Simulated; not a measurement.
## Simulated XPS, UPS and emission spectra of ZnS

Aim: the valence spectrum of ZnS from He I to hard X-rays, and which orbitals make each feature.

Method: DFT, PBE, plane-wave PAW, default files, scalar-relativistic, in the first sound run; inputs show where later runs differ.

## (1) The starting structure

It takes space group P6_3mc (No. 186, hexagonal). The conventional cell has a = 3.824 Å, b = 3.824 Å, c = 31.200 Å, α = 90.00°, β = 90.00°, γ = 120.00°. Nearest to Zn lie 4 S at 2.34 Å. Zn has 4 S at 2.34 Å nearest. S has 4 Zn at 2.34 Å nearest. Farther neighbours and most contacts between anions are not listed.

## (2) The base run

First the ground state, then the DOS by atom and shell, which the cross sections turn into spectra. The DOS is taken on a denser mesh than the density.

File input.yaml:

```yaml
crystal:
  lattice:
    - [3.824, 0.0, 0.0]
    - [-1.912, 3.3116811441, 0.0]
    - [0.0, 0.0, 31.2]
  atoms:
    - { symbol: Zn, position: [0.6666666667, 0.3333333333, 0.2] }
    - { symbol: Zn, position: [0.3333333333, 0.6666666667, 0.7] }
    - { symbol: Zn, position: [0.6666666667, 0.3333333333, 0.9] }
    - { symbol: Zn, position: [0.3333333333, 0.6666666667, 0.4] }
    - { symbol: Zn, position: [0.6666666667, 0.3333333333, 0.6] }
    - { symbol: Zn, position: [0.3333333333, 0.6666666667, 0.1] }
    - { symbol: Zn, position: [0.0, 0.0, 0.8] }
    - { symbol: Zn, position: [0.0, 0.0, 0.3] }
    - { symbol: Zn, position: [0.0, 0.0, 0.5] }
    - { symbol: Zn, position: [0.0, 0.0, 0.0] }
    - { symbol: S, position: [0.6666666667, 0.3333333333, 0.275] }
    - { symbol: S, position: [0.3333333333, 0.6666666667, 0.775] }
    - { symbol: S, position: [0.6666666667, 0.3333333333, 0.975] }
    - { symbol: S, position: [0.3333333333, 0.6666666667, 0.475] }
    - { symbol: S, position: [0.6666666667, 0.3333333333, 0.675] }
    - { symbol: S, position: [0.3333333333, 0.6666666667, 0.175] }
    - { symbol: S, position: [0.0, 0.0, 0.875] }
    - { symbol: S, position: [0.0, 0.0, 0.375] }
    - { symbol: S, position: [0.0, 0.0, 0.575] }
    - { symbol: S, position: [0.0, 0.0, 0.075] }
kpoints:
  mp_grid: { grid: [6, 6, 1] }
  band_path:
    path:
      - [[0.0, 0.0, 0.0], [0.5, 0.0, 0.0], [0.333333, 0.333333, 0.0], [0.0, 0.0, 0.0], [0.0, 0.0, 0.5], [0.5, 0.0, 0.5], [0.333333, 0.333333, 0.5], [0.0, 0.0, 0.5]]
      - [[0.5, 0.0, 0.5], [0.5, 0.0, 0.0]]
      - [[0.333333, 0.333333, 0.5], [0.333333, 0.333333, 0.0]]
    npoints: 6
scf:
  occupations: { method: fermi_dirac, width: 0.02 }
  n_extra_bands: 40
hamiltonian:
  xc: pbe
  pseudopotentials: { kind: paw }
output:
  forces: true
  stress: true
  dos:
    projected:
      site_lists:
        Zn: [0, 1, 2, 3, 4, 5, 6, 7, 8, 9]
        S: [10, 11, 12, 13, 14, 15, 16, 17, 18, 19]
    de: 0.05
    e_range: [-30, 12]
    nscf_kmesh: { grid: [12, 12, 2] }
  fatbands: true
```

The run is started by

```bash
> dft run input.yaml --threads 4 --pin off --max-ram 8192MiB --backend cpu --events-out ev --progress --plain --runs-dir out
```

Numbers of over 12 decimals in the logs are rounded to 6 here.

The log of the run:

```text
scf.n_extra_bands = 40 over 90 filled bands (N_el = 180.0): the run solves 130 bands
Engine: dft, x86_64-unknown-linux-gnu
Pseudopotentials: kind: paw
Pseudopotential: Zn, paw, valence charge 12, recommended cutoff 420 eV (normal), Zn.paw
Pseudopotential: S, paw, valence charge 6, recommended cutoff 420 eV (normal), S.paw
Functional definition: PBE
  parameter kappa = 0.804
  parameter beta = 0.066725
  exchange = pbe_x(kappa = kappa, mu = beta*pi^2/3)
  correlation = pbe_c(beta = beta)
Crystal: 20 atoms, lattice volume = 395.113 Å³
Basis set: ecut = 420 eV, 7725 PW (Γ), exchange–correlation on 54×54×432 points (8 copies of the dense FFT grid, shifted against one another)
Bands: 130, of which v1, the nominal top of the filled ones, is band 90 counted from 1 (89 counted from 0)
Symmetry: 12 space group operations
Space group: P63mc (ITA 186), of the structure as read, at distance tolerance 7.3e-5 Å
k-points: 7 of 36
Non-local potential: Zn, projectors of the file, l = 0: 2, l = 1: 2, l = 2: 3, l = 3: 1
Non-local potential: S, projectors of the file, l = 0: 2, l = 1: 2, l = 2: 2
PAW form: soft (Blöchl's): semilocal exchange-correlation on the pseudo side does not see the compensation charge
PAW one-centre angular grid: Zn, 590 points (default); XC on 64 Gauss nodes
PAW one-centre angular grid: S, 110 points (default); XC on 64 Gauss nodes
Initial density: superposition of atomic densities (neutral atoms: chi_scale 0, normalization atom), corrected by the library's trained network
Initial wavefunctions: pseudopotential atomic-orbital guess
Functional: x = pbe(κ = 0.804, μ = 0.219515), c = pbe(β = 0.066725)
SCF iter   1: F=—  HF=-42227.281057 eV  |F-HF|=—  |Δ(HF+E_count)|=         —  Δρ=6.45e-4  dr2=3.36e-3  ethr=1.77e-3  ⟨swp⟩=6.4  Hψ=4027  notcnv=0  defer=89
preconditioner: auto → Resta (q_TF=auto, 2.393 Å⁻¹)  ε∞=5.2  [insulator: Δε(μ)=2.112 eV  Ē_g=12.196 eV  σ=0.020 eV  W_gap=1.00  n_scr=112 (ndim 8)  ℏωp=25.1 eV  f_vac=0.029  D(μ)=0.00/eV (n_scr^D=0)  ε∞_Penn≈5.2]
SCF iter   2: F=—  HF=-42227.279747 eV  |F-HF|=—  |Δ(HF+E_count)|=   1.31e-3  Δρ=4.03e-4  dr2=7.61e-4  ethr=1.87e-6  ⟨swp⟩=2.3  Hψ=1606  notcnv=0  defer=197
SCF iter   3: F=—  HF=-42227.280101 eV  |F-HF|=—  |Δ(HF+E_count)|=   3.54e-4  Δρ=2.42e-4  dr2=1.33e-4  ethr=4.23e-7  ⟨swp⟩=2.0  Hψ=1289  notcnv=0  defer=197
SCF iter   4: F=—  HF=-42227.280025 eV  |F-HF|=—  |Δ(HF+E_count)|=   7.63e-5  Δρ=5.92e-5  dr2=1.39e-5  ethr=7.41e-8  ⟨swp⟩=2.0  Hψ=1239  notcnv=0  defer=197
SCF iter   5: F=—  HF=-42227.279871 eV  |F-HF|=—  |Δ(HF+E_count)|=   1.54e-4  Δρ=2.02e-5  dr2=2.84e-6  ethr=7.70e-9  ⟨swp⟩=2.3  Hψ=1228  notcnv=0  defer=197
SCF iter   6: F=—  HF=-42227.279873 eV  |F-HF|=—  |Δ(HF+E_count)|=   1.48e-6  Δρ=6.07e-6  dr2=1.81e-7  ethr=1.58e-9  ⟨swp⟩=2.0  Hψ=1309  notcnv=0  defer=197
SCF iter   7: F=-42227.279873 eV  HF=-42227.279873 eV  |F-HF|=7.40e-8  |Δ(HF+E_count)|=   3.05e-7  Δρ=4.63e-6  dr2=5.25e-8  ethr=5.56e-11  ⟨swp⟩=12.0  Hψ=5158  notcnv=0
SCF 1 converged in 7 iterations: F = -42227.279873 eV  dr2 = 5.25e-8
  greatest PAW one-centre occupation: 0.983 electrons in one spin orbital (limit 2), on the Zn atom at site 9 (counted from 0), in its partial waves of l = 2
NSCF: frozen V_eff on 57 k-points
NSCF: frozen V_eff on 38 k-points
SCF converged after 7 iterations
Free energy (F): -42227.279873 eV
Harris-Foulkes:  -42227.279873 eV  (|F-HF|=7.40e-8)
Internal energy: -42227.279873 eV  (E = F + TS)
E sigma→0 (E₀):  -42227.279873 eV
Fermi energy:    6.839419 eV
--- Per-component energies (eV) ---
  E_band       = 48.647351
  E_kinetic    = 2383.456797
  E_local      = -20425.117151  (includes V_loc(G=0)·N_el)
  E_nonlocal   = 6427.475683
  E_hartree    = 8540.985712
  E_xc         = -2344.108601
  E_vxc        = -1395.666955  (∫ρ·V_xc dr)
  E_paw        = -24285.341948  (= ΣΔE_a)
  E_vpaw       = -4023.476710  (= ΣTr[D̂ρ^β])
  E_aug_tail   = -0.003624  (compensation charges beyond the density's cutoff)
  E_ewald      = -12524.626741
  E_smearing   = -0.000000  (= −TS)
  E_closure    = -0.000000  (closes the sum)
  Σ components = -42227.279873   (vs F -42227.279873, Δ=0.00e0)
--- Forces (eV/Å), atoms counted from 1 ---
  atom   1  Zn     0.00000000     0.00000000    -0.00550997
  atom   2  Zn     0.00000000    -0.00000000    -0.00550997
  atom   3  Zn     0.00000000    -0.00000000    -0.01111857
  atom   4  Zn     0.00000000     0.00000000    -0.01111857
  atom   5  Zn     0.00000000    -0.00000000    -0.00583195
  atom   6  Zn     0.00000000     0.00000000    -0.00583195
  atom   7  Zn     0.00000000    -0.00000000    -0.00597146
  atom   8  Zn     0.00000000     0.00000000    -0.00597146
  atom   9  Zn     0.00000000    -0.00000000     0.00430399
  atom  10  Zn     0.00000000     0.00000000     0.00430399
  atom  11  S     -0.00000000    -0.00000000     0.00605263
  atom  12  S      0.00000000     0.00000000     0.00605263
  atom  13  S      0.00000000    -0.00000000     0.03207256
  atom  14  S      0.00000000     0.00000000     0.03207256
  atom  15  S      0.00000000     0.00000000     0.00552261
  atom  16  S      0.00000000    -0.00000000     0.00552261
  atom  17  S      0.00000000     0.00000000    -0.02133800
  atom  18  S      0.00000000    -0.00000000    -0.02133800
  atom  19  S      0.00000000     0.00000000     0.00182300
  atom  20  S      0.00000000    -0.00000000     0.00182300
  max |Σ_I F_I| component: 9.70e-6 eV/Å
--- Stress (GPa, compression-positive) ---
        1.452440      -0.000000       0.000000
       -0.000000       1.452440      -0.000000
        0.000000       0.000000       1.619978
  P = ⅓ Tr σ = 1.5083 GPa (15.083 kbar)
--- Band table (eV; the first three rows and the last of 7) ---
  k-point 0: bands = [... 86 lower, 5.6773, 5.7606, 5.7706, 5.7706, 7.8889, 8.4809, 8.5361, 9.0013, ... 36 higher]
  k-point 1: bands = [... 86 lower, 5.4326, 5.4385, 5.5431, 5.5521, 8.9959, 9.3091, 9.3875, 9.9006, ... 36 higher]
  k-point 2: bands = [... 86 lower, 4.9702, 4.9757, 5.0511, 5.1153, 9.2636, 9.4107, 9.6332, 9.7054, ... 36 higher]
  k-point 6: bands = [... 86 lower, 4.1799, 4.1932, 4.1932, 4.3458, 10.2351, 10.2906, 10.2906, 10.3263, ... 36 higher]
```

It took 1.7 min on 4 threads of Intel Xeon Platinum 8559C (Emerald Rapids), shared host; peak memory 2.7 GiB; 6.8 min of CPU time.

In the SCF lines HF is the Harris–Foulkes energy and dr2 the Hartree energy of the density residual, in eV; the loop may stop once dr2 is under the threshold and the program's other checks hold. Hψ counts applications of the Hamiltonian.

Numbers from this step:

```yaml
free_energy: -42227.2799 eV
fermi_energy: 6.839 eV
symmetry_operations: 12
pressure: 1.508 GPa
gap_on_the_k_mesh: 2.118 eV
zero_of_energy: valence-band maximum
share_of_occupied_states_in_no_projected_shell: 0.0106 of the occupied states in the window
gap_on_the_path: 2.118 eV
least_direct_gap_on_the_path: 2.118 eV
valence_top_on_path: 0 eV
```

Electronic bands along the path, in eV, zero at the valence-band maximum; v1 is the highest filled band, c1 the lowest empty one:

```tsv
point	v4	v3	v2	v1	c1	c2	c3	c4
Γ	-0.09	-0.01	0.00	0.00	2.12	2.71	2.77	3.23
halfway	-0.57	-0.57	-0.47	-0.44	3.54	3.76	3.96	4.12
M	-1.02	-1.01	-0.98	-0.86	3.35	3.45	3.48	3.59
halfway	-1.39	-1.25	-1.21	-1.11	3.94	4.09	4.22	4.23
K	-1.59	-1.58	-1.58	-1.43	4.46	4.52	4.52	4.56
halfway	-1.04	-0.80	-0.60	-0.47	4.23	4.27	4.30	4.42
Γ	-0.09	-0.01	0.00	0.00	2.12	2.71	2.77	3.23
halfway	-0.06	-0.06	-0.01	-0.01	2.17	2.52	2.95	3.23
A	-0.03	-0.03	-0.03	-0.03	2.32	2.32	3.13	3.13
halfway	-0.55	-0.55	-0.47	-0.47	3.62	3.62	4.09	4.09
L	-1.05	-1.05	-0.91	-0.91	3.35	3.35	3.65	3.65
halfway	-1.30	-1.30	-1.16	-1.16	3.98	3.98	4.32	4.32
H	-1.54	-1.54	-1.49	-1.49	4.42	4.42	4.59	4.59
halfway	-0.94	-0.94	-0.52	-0.52	4.26	4.26	4.32	4.32
A	-0.03	-0.03	-0.03	-0.03	2.32	2.32	3.13	3.13
jump to L	-1.05	-1.05	-0.91	-0.91	3.35	3.35	3.65	3.65
halfway	-1.09	-1.00	-0.95	-0.88	3.34	3.40	3.54	3.64
M	-1.02	-1.01	-0.98	-0.86	3.35	3.45	3.48	3.59
jump to H	-1.54	-1.54	-1.49	-1.49	4.42	4.42	4.59	4.59
halfway	-1.56	-1.56	-1.55	-1.44	4.45	4.45	4.50	4.68
K	-1.59	-1.58	-1.58	-1.43	4.46	4.52	4.52	4.56
```

Of the projections kept (Zn s, Zn d, S s, S p, not projected), the largest for each band there; the rest of the weight can lie on other orbitals:

```tsv
point	v4	v3	v2	v1	c1	c2	c3	c4
Γ	S p 0.89	S p 0.89	S p 0.89	S p 0.89	Zn s 0.64	Zn s 0.57	Zn s 0.57	Zn s 0.53
M	S p 0.89	S p 0.89	S p 0.88	S p 0.89	Zn s 0.43	not projected 0.54	not projected 0.77	not projected 0.68
K	S p 0.89	S p 0.89	S p 0.89	S p 0.90	not projected 0.59	not projected 0.71	not projected 0.71	not projected 0.65
Γ	S p 0.89	S p 0.89	S p 0.89	S p 0.89	Zn s 0.64	Zn s 0.57	Zn s 0.57	Zn s 0.53
A	S p 0.89	S p 0.89	S p 0.89	S p 0.89	Zn s 0.60	Zn s 0.60	Zn s 0.55	Zn s 0.55
L	S p 0.87	S p 0.87	S p 0.89	S p 0.89	not projected 0.51	not projected 0.51	not projected 0.56	not projected 0.56
```

The DOS has structure finer than the step of the table below, so its rows give means over 1 eV, whole bins alone (the curve runs from -14.6 to 8.30 eV). Peaks (eV: height): total -12.0: 37.3, -6.2: 219, -5.8: 252; Zn 3d -6.2: 195, -5.8: 249; S 3p -6.2: 22.0, -4.6: 13.1, -1.3: 16.9, 4.6: 3.24; S 3s -12.0: 33.8; Zn 4s -12.2: 2.96, -6.3: 2.71, -4.6: 6.00, 4.3: 6.02.

* holds the states left over by the projection beside any projected weight of its own. DOS against E, zero at the valence-band maximum; means over each step; values in states/eV/cell:

```tsv
E (eV)	total	Zn 3d	S 3p	S 3s	Zn 4s	Zn 4p*
-14	0	0	0	0	0	0
-13	3.45	0.0459	0.0253	2.49	0.881	0
-12	16.6	0.709	0.0681	14.5	1.26	0.0233
-11	0	0	0	0	0	0
-10	0	0	0	0	0	0
-9	0	0	0	0	0	0
-8	0	0	0	0	0	0
-7	0.00282	0.00225	4.5e-4	0	1.2e-4	0
-6	98.6	90.9	6.14	0.295	1.05	0.143
-5	8.39	2.30	4.12	0.224	1.68	0.0715
-4	8.57	1.69	4.59	0.511	1.65	0.127
-3	9.17	1.06	7.00	0.309	0.493	0.302
-2	17.2	1.44	14.6	0.194	0.341	0.650
-1	15.9	1.35	13.8	0.0729	0.114	0.544
0	2.25	0.210	1.98	0.00386	0.00495	0.0502
1	0	0	0	0	0	0
2	0.0229	0	0.00179	0.00720	0.0137	1.8e-4
3	0.871	0.00286	0.142	0.160	0.440	0.127
4	11.6	0.0391	1.86	0.700	4.03	5.00
5	12.3	0.0394	2.19	0.299	3.67	6.13
6	12.3	0.0240	1.22	0.0801	1.70	9.27
7	14.3	0.0235	0.523	0.0319	0.452	13.2
```

This run's widths, added to any smearing of the DOS itself: Gaussian 0.3 eV, Lorentzian 0.2 eV plus 0.03 an eV of depth. Table of intensity by binding energy, zero at the valence-band maximum; values in % of the maximum within 13 eV:

```tsv
binding energy (eV)	21.2 eV	40.8 eV	60 eV	1486.7 eV	9251.7 eV
-1.0	0.944	0.243	0.247	0.274	0.354
-0.5	1.62	0.344	0.352	0.391	0.499
0.0	6.11	0.900	0.935	1.05	1.25
0.5	21.4	2.72	2.85	3.22	3.89
1.0	40.4	4.93	5.17	5.90	7.43
1.5	44.0	5.40	5.66	6.53	9.00
2.0	40.5	5.16	5.39	6.31	9.65
2.5	32.5	4.57	4.73	5.61	9.57
3.0	22.9	3.88	3.98	4.78	9.19
3.5	12.4	3.28	3.30	4.05	9.43
4.0	15.9	4.85	4.86	5.98	15.0
4.5	25.0	7.63	7.66	9.37	24.4
5.0	18.1	10.3	10.3	11.1	14.6
5.5	43.2	44.6	44.6	45.0	29.4
6.0	99.5	99.7	99.7	99.7	57.2
6.5	43.7	40.1	40.1	40.2	24.3
7.0	8.65	7.98	7.97	8.05	5.32
7.5	3.61	3.29	3.29	3.37	2.61
8.0	2.03	1.83	1.82	1.91	1.86
8.5	1.32	1.19	1.18	1.28	1.65
9.0	0.934	0.852	0.839	0.978	1.72
9.5	0.700	0.667	0.649	0.839	2.07
10.0	0.546	0.576	0.549	0.832	2.84
10.5	0.439	0.574	0.527	1.00	4.54
11.0	-	0.747	0.650	1.63	9.09
11.5	-	1.70	1.39	4.48	28.0
12.0	-	5.10	4.06	14.4	94.0
12.5	-	3.57	2.83	10.4	69.9
13.0	-	1.41	1.13	4.06	27.6
13.5	-	0.559	0.463	1.44	9.24
14.0	-	0.317	0.273	0.731	4.32
14.5	-	0.221	0.195	0.465	2.55
```

Maxima picked by a test of local sharpness, so broad peaks and shoulders can be missing; peaks within 0.45 eV of a curve's cut are left out. Valence peaks, by row:

```tsv
photon energy (eV)	binding energy (eV)	height (% of the maximum within 13 eV)	main shell	its share (%)
21.2	6.026	100	Zn 3d	83.46
21.2	4.576	25.28	S 3p	79.03
21.2	1.326	44.32	S 3p	95.55
40.8	12.13	5.341	S 3s	80.49
40.8	5.976	100	Zn 3d	98.71
60	12.13	4.244	S 3s	76.1
60	5.976	100	Zn 3d	98.65
1487	12.13	15.23	S 3s	90.25
1487	5.976	100	Zn 3d	97.88
9252	12.13	100	S 3s	92.61
9252	5.976	57.33	Zn 3d	84.89
9252	4.526	24.57	Zn 4s	64.66
```

Shapes are the site's partial DOS without matrix elements, which overweights lines from ligand s bands. Intensity against emission energy less the core level's binding energy, zero at the valence-band maximum; read off at these points; values in % of the unpolarised maximum:

```tsv
emission energy less the core level's binding energy (eV)	Zn L-alpha	S K-beta	S K-beta, E along x	S K-beta, E along y	S K-beta, E along z	S L2,3
-14.50	0.374	0.368	0.368	0.368	0.369	1.73
-14.00	0.442	0.421	0.420	0.420	0.421	3.01
-13.50	0.549	0.505	0.505	0.505	0.505	7.02
-13.00	0.754	0.664	0.664	0.664	0.665	23.8
-12.50	1.13	0.869	0.868	0.868	0.872	68.6
-12.00	1.39	0.905	0.903	0.903	0.907	94.5
-11.50	1.20	0.823	0.823	0.823	0.824	28.3
-11.00	1.13	0.845	0.845	0.845	0.846	7.13
-10.50	1.26	0.950	0.949	0.949	0.952	3.20
-10.00	1.54	1.11	1.11	1.11	1.12	1.85
-9.50	1.97	1.35	1.35	1.35	1.35	1.21
-9.00	2.66	1.69	1.69	1.69	1.70	0.860
-8.50	3.82	2.23	2.23	2.23	2.24	0.649
-8.00	5.96	3.16	3.16	3.16	3.17	0.516
-7.50	10.7	5.09	5.08	5.08	5.11	0.433
-7.00	23.9	10.5	10.5	10.5	10.6	0.398
-6.50	62.8	26.2	26.1	26.1	26.3	0.512
-6.00	99.8	33.2	33.2	33.2	33.2	1.63
-5.50	66.6	23.7	23.6	23.6	23.9	3.28
-5.00	27.0	31.0	30.8	30.8	31.4	1.70
-4.50	13.8	43.1	42.9	42.9	43.4	3.43
-4.00	8.63	38.0	38.1	38.1	37.8	3.72
-3.50	5.89	37.6	37.8	37.8	37.4	2.93
-3.00	4.72	55.8	55.7	55.7	56.0	2.40
-2.50	4.21	78.1	78.6	78.6	76.9	1.99
-2.00	3.88	94.1	95.4	95.4	91.6	1.56
-1.60	3.66	99.8	99.9	99.9	99.5	1.17
-1.50	3.60	100.0	99.7	99.7	101	1.08
-1.00	3.08	88.1	87.1	87.1	90.1	0.633
-0.50	2.17	55.2	55.0	55.0	55.6	0.290
0.00	1.32	24.7	24.8	24.8	24.6	0.104
0.50	0.851	10.2	10.3	10.3	10.2	0.0739
1.00	0.648	5.65	5.66	5.66	5.65	0.0642
```

Window up to 8.3 eV. Shell moments, by row:

```tsv
element	shell	occupied states an atom	centre of occupied part (eV)	rms width of occupied part (eV)	centre up to the window's top (eV)	rms width up to the window's top (eV)
S	3s	1.855	-11.48	2.388	-10.44	4.57
S	3p	5.227	-2.706	1.787	-1.851	3.006
Zn	4s	0.7463	-6.698	3.779	0.1497	6.254
Zn	3d	9.975	-5.817	1.053	-5.801	1.14
Zn	4p*	0.1911	-2.484	1.792	6.056	2.202
```

Shapes are the site's partial DOS without matrix elements, which overweights lines from ligand s bands. Emission peaks, by row:

```tsv
line	energy (eV)	height (%)
Zn L-alpha	-5.976	100
S K-beta	-6.126	34.46
S K-beta	-4.476	43.21
S K-beta	-1.526	100
S K-beta, E along x	-6.126	34.44
S K-beta, E along x	-4.426	43.1
S K-beta, E along x	-1.576	99.91
S K-beta, E along y	-6.126	34.44
S K-beta, E along y	-4.426	43.1
S K-beta, E along y	-1.576	99.91
S K-beta, E along z	-6.126	34.5
S K-beta, E along z	-4.476	43.49
S K-beta, E along z	-1.426	100.8
S L2,3	-12.13	100
```

Broadened DOS, unweighted empty DOS against E, zero at the valence-band maximum; read off at these points:

```tsv
E (eV)	broadened DOS, unweighted empty DOS (states/eV/cell)
1.750	7.0e-4
2.000	0.0108
2.250	0.0595
2.500	0.177
2.750	0.345
3.000	0.677
3.250	1.77
3.500	4.48
3.750	7.86
4.000	11.4
4.250	15.1
4.449	16.2
4.500	16.1
4.750	14.1
5.000	11.9
5.250	10.4
5.500	9.35
5.750	10.5
6.000	13.5
6.149	14.2
6.250	14.0
6.500	12.3
6.750	12.1
7.000	14.9
7.250	16.2
7.500	15.6
```

The spectra weight each projected shell by its atomic cross section (Dirac–Hartree–Slater) and angular factor, for linear light with the analyser at 54.7° from the polarisation. Broadening, on top of any smearing of the DOS itself: a Gaussian of 0.3 eV and a Lorentzian of 0.2 eV plus 0.03 times the binding energy (full widths), Fermi edge at 300 K. Curves are cut 10 eV under the photon energy, above any shell that the free atom's threshold puts out of reach, or at the lower edge of the window: 11 eV at 21.2 eV, 14.6 eV at 40.8 eV, 14.6 eV at 60 eV, 14.6 eV at 1486.7 eV and 14.6 eV at 9251.7 eV. A star in tables and legends marks shells that hold the states left over by the projection (1.1 % of the filled ones), a stand-in for orbitals that the files don't project on. Dipole terms alone, which is rough above 3 keV; no background, satellites or final-state effects.

How the area divides among the shells (%):

```tsv
shell	21.2 eV	40.8 eV	60 eV	1486.7 eV	9251.7 eV
S 3s	0.0	4.5	3.4	12.6	52.6
S 3p	58.9	8.2	9.0	9.2	7.3
Zn 4s	0.1	0.4	0.3	2.1	16.4
Zn 3d	40.7	86.9	87.4	76.0	23.4
```

At this level the gap is 2.12 eV on the path.

(Part 1 of 3 ends here.)

[Logs are printed without paths, hosts, clocks, repeated set-up lines and the standing remarks that a program may print on its own settings, such as how far it seeks lower states.]

[Hosts, paths, dates, database ids (printed as entryN), source tags and the programs' standing remarks are cut or masked in the printed files.]

[Maps of the electrostatic potential energy from the program leave out the sawtooth potential of an applied field or a dipole correction, so their vacuum need not be flat; work functions include it.]

[Peak lists hold at most the 14 tallest peaks of each spectrum; further lines can be left out.]
